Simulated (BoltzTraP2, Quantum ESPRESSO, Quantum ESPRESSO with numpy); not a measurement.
## What limits the mobility in AgBr

Estimate the carrier mobilities of AgBr from masses, dielectric constants, phonons and deformation potentials.

Program: Quantum ESPRESSO 7.5. Level of theory: DFT LDA, scalar-relativistic, plane waves, PseudoDojo norm-conserving pseudopotentials. Results are calculated unless marked as measured.

The database entry behind the starting cell differs from later determinations by our own check (about 0.6 % short of the room-temperature cell), so it need not match the best structure at ambient conditions.

**1. The structure**

It takes space group Fm-3m (No. 225, cubic). Conventional cell: a = 5.740 Å, b = 5.740 Å, c = 5.740 Å, α = 90.00°, β = 90.00°, γ = 90.00°. Ag has 6 Br at 2.87 Å nearest. Nearest to Br lie 6 Ag at 2.87 Å. Farther neighbours and most contacts between anions are not listed.

**2. Ground state**

The self-consistent density of the unstrained cell, on which its band runs build.

Contents of scf.in:

```
&CONTROL
  calculation = 'scf'
  prefix      = 'x'
  outdir      = './tmp'
  pseudo_dir  = './pseudo'
  tprnfor     = .true.
  tstress     = .true.
/
&SYSTEM
  ibrav       = 0
  nat         = 2
  ntyp        = 2
  ecutwfc     = 86.0
  occupations = 'fixed'
  nbnd        = 15
/
&ELECTRONS
  conv_thr         = 1.0d-12
  mixing_beta      = 0.7
  electron_maxstep = 100
/
ATOMIC_SPECIES
 Ag    107.8682  Ag.upf
 Br     79.9040  Br.upf
CELL_PARAMETERS angstrom
     0.000000000    2.870150000    2.870150000
     2.870150000    0.000000000    2.870150000
     2.870150000    2.870150000    0.000000000
ATOMIC_POSITIONS crystal
 Ag     0.000000000   0.000000000   0.000000000
 Br     0.500000000   0.500000000   0.500000000
K_POINTS automatic
 10 10 10 0 0 0
```

Started as:

```console
> OMP_NUM_THREADS=1 mpirun -n 8 pw.x -nk 8 -in scf.in > scf.out
```

Log:

```text
Program PWSCF v.7.5

     This program is part of the open-source Quantum ESPRESSO suite
     for quantum simulation of materials; please cite
         "P. Giannozzi et al., J. Phys.:Condens. Matter 21 395502 (2009);
         "P. Giannozzi et al., J. Phys.:Condens. Matter 29 465901 (2017);
         "P. Giannozzi et al., J. Chem. Phys. 152 154105 (2020);
     in publications or presentations arising from this work. More details at

     Message from routine setup:
[...]
Total force =     0.000000     Total SCF correction =     0.000000

     Computing stress (Cartesian axis) and pressure

          total   stress  (Ry/bohr**3)                   (kbar)     P=      -42.48
  -0.00028876  -0.00000000  -0.00000000          -42.48       -0.00       -0.00
  -0.00000000  -0.00028876  -0.00000000           -0.00      -42.48       -0.00
  -0.00000000  -0.00000000  -0.00028876           -0.00       -0.00      -42.48

     Writing all to output data dir ./tmp/x.save/ :
     XML data file, charge density, pseudopotentials, collected wavefunctions

   JOB DONE.
[key lines of the parts left out:]
!    total energy              =    -341.56992227 Ry
convergence has been achieved in  10 iterations
```

Wall time 18 s (8 MPI ranks of Arm Neoverse N1, shared host); peak memory 0.08 GiB; 2.4 min of CPU time.

This step gave:

| Property | Result |
| --- | --- |
| free energy | -4647.2955 eV |
| energy per atom | -2323.6478 eV |
| volume per atom | 23.64 Å³ |
| pressure | -4.248 GPa |
| gap on the ground-state mesh | 0.3754 eV |

At this level the gap is 0.38 eV on the k-mesh of the self-consistent run, which can miss the band edges.

**3. Curvature at the band edges**

The curvature is taken from levels at small steps around each extremum, in 13 directions and at two step lengths.

Contents of bands.in:

```
&CONTROL
  verbosity = 'high'
  calculation = 'bands'
  prefix      = 'x'
  outdir      = './tmp'
  pseudo_dir  = './pseudo'
/
&SYSTEM
  nbnd = 21
  ibrav       = 0
  nat         = 2
  ntyp        = 2
  ecutwfc     = 86.0
  occupations = 'fixed'
/
&ELECTRONS
  diago_full_acc = .true.
  diago_thr_init = 1.0d-9
  conv_thr         = 1.0d-12
  mixing_beta      = 0.7
  electron_maxstep = 100
/
ATOMIC_SPECIES
 Ag    107.8682  Ag.upf
 Br     79.9040  Br.upf
CELL_PARAMETERS angstrom
     0.000000000    2.870150000    2.870150000
     2.870150000    0.000000000    2.870150000
     2.870150000    2.870150000    0.000000000
ATOMIC_POSITIONS crystal
 Ag     0.000000000   0.000000000   0.000000000
 Br     0.500000000   0.500000000   0.500000000
K_POINTS crystal
 159
   0.000000000  0.000000000  0.000000000 1
   0.000000000  0.003654388  0.003654388 1
   0.003654388  0.000000000  0.003654388 1
   0.003654388  0.003654388  0.000000000 1
   0.002584043  0.002584043  0.005168086 1
  -0.002584043  0.002584043  0.000000000 1
   0.002584043  0.005168086  0.002584043 1
  -0.002584043  0.000000000  0.002584043 1
      [... 151 more points cut here ...]
```

Started as:

```console
> OMP_NUM_THREADS=1 mpirun -n 8 pw.x -nk 8 -in bands.in > bands.out
```

Log:

```text
[banner, memory and clock lines left out]
Program PWSCF v.7.5

     Atomic positions and unit cell read from directory:
     ./tmp/x.save/

     Message from routine setup:
     using ibrav=0 with symmetry is DISCOURAGED, use correct ibrav instead

     G-vector sticks info

     bravais-lattice index     =            0
     lattice parameter (alat)  =       7.6704  a.u.
     unit-cell volume          =     319.1100 (a.u.)^3
     number of atoms/cell      =            2
     number of atomic types    =            2
     number of electrons       =        26.00
[...]
17.7733  18.8448  19.4375  19.4468  19.4468

          k =-0.0000 0.0052 0.0000 (  4285 PWs)   bands (ev):

[...]
17.7733  18.8448  19.4375  19.4468  19.4468

          k = 0.0000-0.0000 0.0052 (  4285 PWs)   bands (ev):

[...]
17.7733  18.8448  19.4375  19.4468  19.4468

     [... levels at further points cut ...]
          k =-0.3237-0.3834 0.3237 (  4312 PWs)   bands (ev):

   -82.0869 -45.6793 -45.6779 -45.6779  -6.7698   2.5806   3.6992   3.7080
     5.3745   5.3816   5.7185   7.8527   7.8762  11.5060  13.8963  14.5728
    14.8607  19.9116  21.1441  21.1515  22.1829

     XML data file, pseudopotentials, collected wavefunctions
```

Wall time 31 s (8 MPI ranks); peak memory 0.08 GiB; 4.1 min of CPU time.

This step gave:

```
gap                             : 0.3753 eV
least direct gap at the extrema : 2.307 eV
```

Principal masses from central differences at 0.008 and 0.03 1/Å; none where several bands meet, where no mass tensor could be fitted or where the gap at the point is too small for a parabola; 0.04 and 0.08 1/Å away from Γ, where the plane-wave count jumps with k. Band extrema:

```tsv
band	point	k1	k2	k3	valleys in the zone	degeneracy	E - E_VBM (eV)	direct gap there (eV)	m1 (m_e)	m2 (m_e)	m3 (m_e)	DOS mass of one valley (m_e)	conductivity mass (m_e)	non-parabolicity (1/eV)
conduction	Γ	0	0	0	1	1	0.3753	2.307	0.174	0.174	0.174	0.174	0.174	-
conduction	X	0	0.5	0.5	3	1	1.344	3.684	0.304	0.304	0.457	0.348	0.342	-
valence	L	0	0	0.5	4	2	0	3.499	-	-	-	-	-	-
```

The refined gap is 0.375 eV, within a few meV of the value on the ground-state mesh.

**4. Deformation potentials**

Levels of different cells share no zero. Differences between bands need none; single edges are taken against the potential at the nuclei and a deep semicore band.

This step: DFT LDA, scalar-relativistic, plane waves, PseudoDojo norm-conserving pseudopotentials (Quantum ESPRESSO with numpy post-processing).

This step gave:

```yaml
bulk_modulus: 39.9 GPa
conduction_volume_potential: -3.319 eV, from the deepest semicore band
valence_volume_potential: -3.467 eV, from the deepest semicore band
c11: 52.4 GPa
c12: 33.4 GPa
c44: 9.4 GPa
effective_acoustic_potentials: 3.32 eV, electrons, as the scattering model takes them: the volume part, with a shear part where a uniaxial potential or b and d were obtained; below cubic symmetry the r.m.s. over the strain directions that were run, each counted once
volume_deformation_potential_of_the_gap: 0.149 eV, dE_gap/dlnV
pressure_coefficient_of_the_gap: -3.7 meV/GPa
```

Central differences at +-0.01; hydro per unit volume strain; trig: xy = yz = xz; mean over a degenerate set; potential at the nuclei: smooth potential under a Gaussian of 0.2 Å, mean over atoms; neither reference gives absolute potentials. Deformation, by row:

```tsv
strain	band	point	kx (Å⁻¹)	ky (Å⁻¹)	kz (Å⁻¹)	dE/d(strain), from the electrostatic potential at the nuclei (eV)	the same from the deepest semicore band (eV)	lowest branch less the mean (eV)	highest branch less the mean (eV)
hydro	conduction	Γ	0	0	0	-3.486	-3.319	-	-
hydro	valence	L	-0.547	0.547	-0.547	-3.634	-3.467	0	0
zz	conduction	Γ	0	0	0	-3.486	-3.319	-	-
zz	valence	L	-0.547	0.547	-0.547	-3.634	-3.467	-3.079	3.079
trig	conduction	Γ	0	0	0	-0.006	-0.003	-	-
trig	valence	L	-0.547	0.547	-0.547	0.22	0.224	-1.593	1.593
trig	valence	L	-0.547	-0.547	-0.547	-0.659	-0.655	0	0
```

One per cent more volume, by uniform scaling, moves the gap of 0.38 eV by +1 meV.

**5. Linear response at Γ**

Polar scattering is set by the two dielectric constants and the longitudinal optical modes, which linear response at the zone centre gives.

This step: DFT LDA, scalar-relativistic, plane waves, PseudoDojo norm-conserving pseudopotentials (Quantum ESPRESSO 7.5).

Contents of ph.in:

```
phonons
&INPUTPH
  prefix = 'x'
  outdir = './tmp'
  fildyn = 'g.dyn'
  tr2_ph = 1.0d-16
  epsil  = .true.
/
0.000000000 0.000000000 0.000000000
```

scf.in is that of step 2.

Started as:

```console
> OMP_NUM_THREADS=1 mpirun -n 8 ph.x -nk 8 -in ph.in > ph.out
```

Log:

```text
[banner, memory and clock lines left out]
Program PHONON v.7.5

     ./tmp/x.save/

     IMPORTANT: XC functional enforced from input :
     Exchange-correlation= PW
                           (   1   4   0   0   0   0   0)
     Any further DFT definition will be discarded
     Please, verify this is what you really want

     G-vector sticks info

     Reading collected, re-writing distributed wavefunctions in ./tmp/

     Number and degeneracy of irreps per q-point
       N         xq(1)         xq(2)         xq(3)   N irreps
[...]
freq (    1) =      -0.077488 [THz] =      -2.584727 [cm-1]
     freq (    2) =      -0.077488 [THz] =      -2.584727 [cm-1]
     freq (    3) =      -0.077488 [THz] =      -2.584727 [cm-1]
     freq (    4) =       1.916695 [THz] =      63.934049 [cm-1]
     freq (    5) =       1.916695 [THz] =      63.934049 [cm-1]
     freq (    6) =       1.916695 [THz] =      63.934049 [cm-1]
 **************************************************************************

     Mode symmetry, O_h (m-3m)  point group:

     freq (   1-   3) =         -2.6  [cm-1]   --> T_1u G_15  G_4- I
     freq (   4-   6) =         63.9  [cm-1]   --> T_1u G_15  G_4- I
```

Wall time 8.3 min (8 MPI ranks); peak memory 0.32 GiB; 67 min of CPU time.

This step gave:

```
Γ frequencies : -2.58, -2.58, -2.58, 63.93, 63.93, 63.93 cm⁻¹ (negative: imaginary), no sum rule, no LO-TO term
Γ symmetry    : T_1u G_15 G_4- I, T_1u G_15 G_4- I, T_1u G_15 G_4- I, T_1u G_15 G_4- I, T_1u G_15 G_4- I, T_1u G_15 G_4- I
```

ε∞:

```
6.59 0.00 0.00
0.00 6.59 0.00
0.00 0.00 6.59
```

Born charge (rows field, columns displacement), before the sum rule (e), principal values of the symmetric part by kind of site:

```tsv
atom	atoms with these values	low	middle	high	mean
Ag1	1	1.55	1.55	1.55	1.55
Br2	1	-1.55	-1.55	-1.55	-1.55
```

In full for Br2:

```
-1.55  0.00  0.00
 0.00 -1.55  0.00
 0.00  0.00 -1.55
```

Normalised displacements of the dynamical-matrix file; no sum rule. Modes at Γ, with each element's share of the kinetic energy:

```tsv
mode	frequency (cm⁻¹)	symmetry	Ag %	Br %
1	-2.6	T_1u G_15 G_4- I	58	42
2	-2.6	T_1u G_15 G_4- I	58	42
3	-2.6	T_1u G_15 G_4- I	58	42
4	63.9	T_1u G_15 G_4- I	42	58
5	63.9	T_1u G_15 G_4- I	42	58
6	63.9	T_1u G_15 G_4- I	42	58
```

Displacements in mode 5 (63.9 cm⁻¹), the largest set to 1:
```
Ag1 -0.18 -0.74  0.74
Br2  0.24  1.00 -1.00
```

The ε∞ is isotropic, 6.59. Mean Born charge (rows field, columns displacement), before the sum rule: Ag1 1.55, Br2 -1.55 e.

**6. dynmat.x**

The dynamical matrix is diagonalised with the sum rule, and the modes' dipoles give the ionic part of the static constant.

Contents of dynmat.in:

```
&INPUT
  fildyn = 'g.dyn'
  asr    = 'simple'
  fileig = 'dynmat.eig'
  lperm  = .true.
/
```

Started as:

```console
> dynmat.x -in dynmat.in > dynmat.out
```

Log:

```text
[banner, memory and clock lines left out]
Program DYNMAT v.7.5

     Reading Dynamical Matrix from file g.dyn
     ...Force constants read
     ...epsilon and Z* read
     A direction for q was not specified:TO-LO splitting will be absent

     Polarizability (A^3 units)
     multiply by 0.349041 for Clausius-Mossotti correction
        21.053907    0.000000    0.000000
         0.000000   21.053907    0.000000
         0.000000    0.000000   21.053907

     IR activities are in (D/A)^2/amu units

# mode   [cm-1]    [THz]      IR
    1     -0.00   -0.0000    0.0000
    2      0.00    0.0000    0.0000
    3      0.00    0.0000    0.0000
    4     63.98    1.9180    1.2068
    5     63.98    1.9180    1.2068
    6     63.98    1.9180    1.2068

Electronic dielectric permittivity tensor (relative, adimensional)
[...]
... with zone-center polar mode contributions
[...]
0.000000   19.892540    0.000000
        -0.000000    0.000000   19.892540
```

Wall time 0.5 s (1 thread); peak memory 0.32 GiB.

This step gave:

```
frequencies : 0, 0, 0, 63.98, 63.98, 63.98 cm⁻¹
```

Unit eigenvectors of the mass-weighted matrix after the sum rule; no LO-TO term. Modes at Γ, with each element's share of the kinetic energy:

```tsv
mode	frequency (cm⁻¹)	symmetry	Ag %	Br %
1	0.0	T_1u G_15 G_4- I	57	43
2	0.0	T_1u G_15 G_4- I	57	43
3	0.0	T_1u G_15 G_4- I	57	43
4	64.0	T_1u G_15 G_4- I	43	57
5	64.0	T_1u G_15 G_4- I	43	57
6	64.0	T_1u G_15 G_4- I	43	57
```

Each mode apart, no LO-TO term. Lines of the infrared spectrum (strongest = 100):

```tsv
position (cm⁻¹)	lines merged	label	IR intensity, relative
64	3	T_1u G_15 G_4- I	100
```

ε₀ (ions relaxed, fixed cell):

```
19.89  0.00  0.00
 0.00 19.89  0.00
 0.00  0.00 19.89
```

The highest mode in this list at Γ, 64.0 cm⁻¹, has its largest share on Br (57 % of the kinetic energy). The strongest infrared line lies at 64 cm⁻¹ (T_1u G_15 G_4- I).

**7. Zone-centre modes with the field of longitudinal waves**

Contents of dynmat.in:

```
&INPUT
  fildyn = 'g.dyn'
  asr    = 'simple'
  fileig = 'dynmat.eig'
  q(1)   = 1.0
  q(2)   = 0.0
  q(3)   = 0.0
/
```

Started as:

```console
> dynmat.x -in dynmat.in > dynmat.out
```

Log:

```text
[banner, memory and clock lines left out]
Program DYNMAT v.7.5

     Reading Dynamical Matrix from file g.dyn
     ...Force constants read
     ...epsilon and Z* read

     Polarizability (A^3 units)
     multiply by 0.349041 for Clausius-Mossotti correction
        21.053907    0.000000    0.000000
         0.000000   21.053907    0.000000
         0.000000    0.000000   21.053907

     IR activities are in (D/A)^2/amu units

# mode   [cm-1]    [THz]      IR
    1     -0.00   -0.0000    0.0000
    2      0.00    0.0000    0.0000
    3      0.00    0.0000    0.0000
    4     63.98    1.9180    1.2068
    5     63.98    1.9180    1.2068
    6    111.11    3.3311    1.2068
```

Wall time 0.49 s (1 thread); peak memory 0.32 GiB.

This step gave:

```
frequencies : 0, 0, 0, 63.98, 63.98, 111.1 cm⁻¹
```

**8. Polaron and mobility models**

The masses and dielectric data now enter closed formulas: Feynman's polaron for polar coupling, and, with the potentials and the stiffness, relaxation times for acoustic, polar and impurity scattering.

This step: DFT LDA, scalar-relativistic, plane waves, PseudoDojo norm-conserving pseudopotentials (Quantum ESPRESSO with numpy post-processing).

This step gave:

| Property | Result |
| --- | --- |
| electron hydrogenic level | 5.98 meV, effective-mass donor or acceptor, conductivity mass and static constant |
| electron bohr radius | 60.5 Å |
| hole hydrogenic level | 20.2 meV, effective-mass donor or acceptor, conductivity mass and static constant |
| hole bohr radius | 18 Å |
| Wannier exciton binding | 42, 4.61 meV, with eps_inf and with eps_static |

Parabolic valleys; elastic rates added, polar scattering with in-scattering (Rode's ladder). Electrons at 300 K, model:

```tsv
n = N_ionised (cm^-3)	mobility (cm²/Vs)	|S| (uV/K)	conductivity (S/cm)	power factor (uW/cm K²)
1.00e15	200	887	0.032	0.0252
1.00e16	200	689	0.32	0.152
1.00e17	198	492	3.17	0.768
1.00e18	199	300	31.8	2.86
1.00e19	242	126	388	6.13
1.00e20	358	32	5740	5.97
```

Isotropic Froehlich model, one effective LO mode; binding, v, w, mass and radius near 0 K, while the mobility takes v and w at 300 K. Polarons, by row:

```tsv
carrier	Froehlich alpha	alpha hw (meV)	Feynman binding energy (meV)	v	w	model mass v²/w² (band masses)	radius (Å)	Hellwarth mobility at 300 K (cm²/Vs)
electron	1.33	18.3	18.7	3.1	2.77	1.25	87.2	160
hole	3.53	48.7	51.6	3.51	2.4	2.13	19.1	12.7
```

300 K, model. Table of mobility, electron, mobility by carriers:

```tsv
carriers (cm^-3)	mobility, electron, mobility (cm²/Vs)
1.0e15	200
1.0e16	200
1.0e17	198
1.0e18	199
1.0e19	242
1.0e20	358
```

Models at n = N_ionised = 1e16 cm^-3; no intervalley or optical deformation scattering. Electron mobility against temperature; values in cm²/Vs:

```tsv
temperature (K)	Hellwarth polaron	acoustic	polar optical	impurity	total
100	377	1.2e5	668	60100	635
150	254	64900	360	95300	352
200	205	42200	270	1.3e5	266
300	160	23000	202	2.2e5	200
400	138	14900	172	3.1e5	169
500	123	10700	153	4.1e5	150
700	105	6450	129	6.3e5	126
```

Models at n = N_ionised = 1e16 cm^-3; no intervalley or optical deformation scattering. The hole mobility, Hellwarth polaron by temperature:

```tsv
temperature (K)	hole mobility, Hellwarth polaron (cm²/Vs)
100	24.4
150	17.6
200	15
300	12.7
400	11.4
500	10.6
700	9.38
```

Formulas: α = (e²/4πε₀ħ)(1/ε∞ − 1/ε₀)√(m/2ħω) with the density-of-states mass of one valley; Feynman's variational v and w at temperature (Ōsaka), with Hellwarth's mobility on the conductivity mass; acoustic rate ∝ D² kT g(E)/C; Brooks–Herring impurities; elastic rates added at each energy, and the polar term solved with its in-scattering on Rode's ladder of energies E ± ħω; hydrogenic level 13.6 eV · m/ε₀² on the conductivity mass. The relaxation-time rows were computed again from the same inputs, since a first pass had left out the in-scattering and read low.

The models took:

| Item | Value |
| --- | --- |
| masses from | DFT LDA, scalar-relativistic, plane waves, PseudoDojo norm-conserving pseudopotentials  |
| coupling from | DFT LDA, scalar-relativistic, plane waves, PseudoDojo norm-conserving pseudopotentials  |
| ε∞ | 6.595  |
| ε static | 19.89  |
| LO energy | 13.78 meV, effective (Hellwarth-Biaggio B) |
| longitudinal modulus | 52.4 GPa |
| potential reference | deepest semicore band  |
| electron DOS mass | 0.174 m_e, one valley and band |
| electron conductivity mass | 0.174 m_e |
| electron valleys or bands | 1  |
| electron deformation potential | 3.32 eV (0.5 at least) |
| hole DOS mass | 1.23 m_e, one valley and band |
| hole conductivity mass | 0.586 m_e |
| hole valleys or bands | 8  |

**9. What came out**

| Item | Value |
| --- | --- |
| electron polaron | α = 1.33, binding 18.7 meV, Hellwarth mobility (polar modes) 160 cm²/Vs at 300 K |
| hole polaron | α = 3.53, binding 51.6 meV, Hellwarth mobility (polar modes) 12.7 cm²/Vs at 300 K |
| electron mobility, model, 300 K, 1e17 cm⁻³ | 198 cm²/Vs |
| electron hydrogenic level | 5.98 meV, effective-mass donor or acceptor, conductivity mass and static constant |
| electron bohr radius | 60.5 Å |
| hole hydrogenic level | 20.2 meV, effective-mass donor or acceptor, conductivity mass and static constant |
| hole bohr radius | 18 Å |
| Wannier exciton binding | 42, 4.61 meV, with eps_inf and with eps_static |

**Reading.** The relaxation-time mobilities include in-scattering, computed again from the inputs after a first pass without it. Both carriers couple with intermediate strength, and form large polarons of raised mass. No relaxation-time mobility is given for the hole: its polar coupling is too strong for a scattering picture. The continuum model cannot tell whether a carrier traps itself on a few atoms, as holes do in many halides and oxides. With so small a gap the lightly doped rows ignore the carriers excited across it. Two models stand side by side: the polaron model dresses the carrier and counts polar modes alone, while the relaxation-time model keeps the bare mass and adds acoustic and impurity scattering, so their mobilities need not agree. Hellwarth's formula also reads low where kT is well under the phonon energy, by about 3kT/2ħω. For electrons at 300 K and 1e16 cm⁻³ the polar optical scattering limits the model's mobility. These are closed-form models on parabolic, isotropic bands, good for trends. They leave out intervalley, optical deformation and piezoelectric scattering, so where polar coupling is weak the mobilities can be several times too high, for holes up to ten times. Semilocal functionals usually give gaps that are too small, and light masses that are too light along with them. Spin–orbit coupling is left out, which can shift and split bands of the heavier elements.

[Launcher and loader lines and one remark on files are left out of these logs.]

[Logs are printed without paths, hosts, clocks, repeated set-up lines and the standing remarks that a program may print on its own settings, such as how far it seeks lower states.]

[Hosts, paths, dates, database ids (printed as entryN), source tags and the programs' standing remarks are cut or masked in the printed files.]
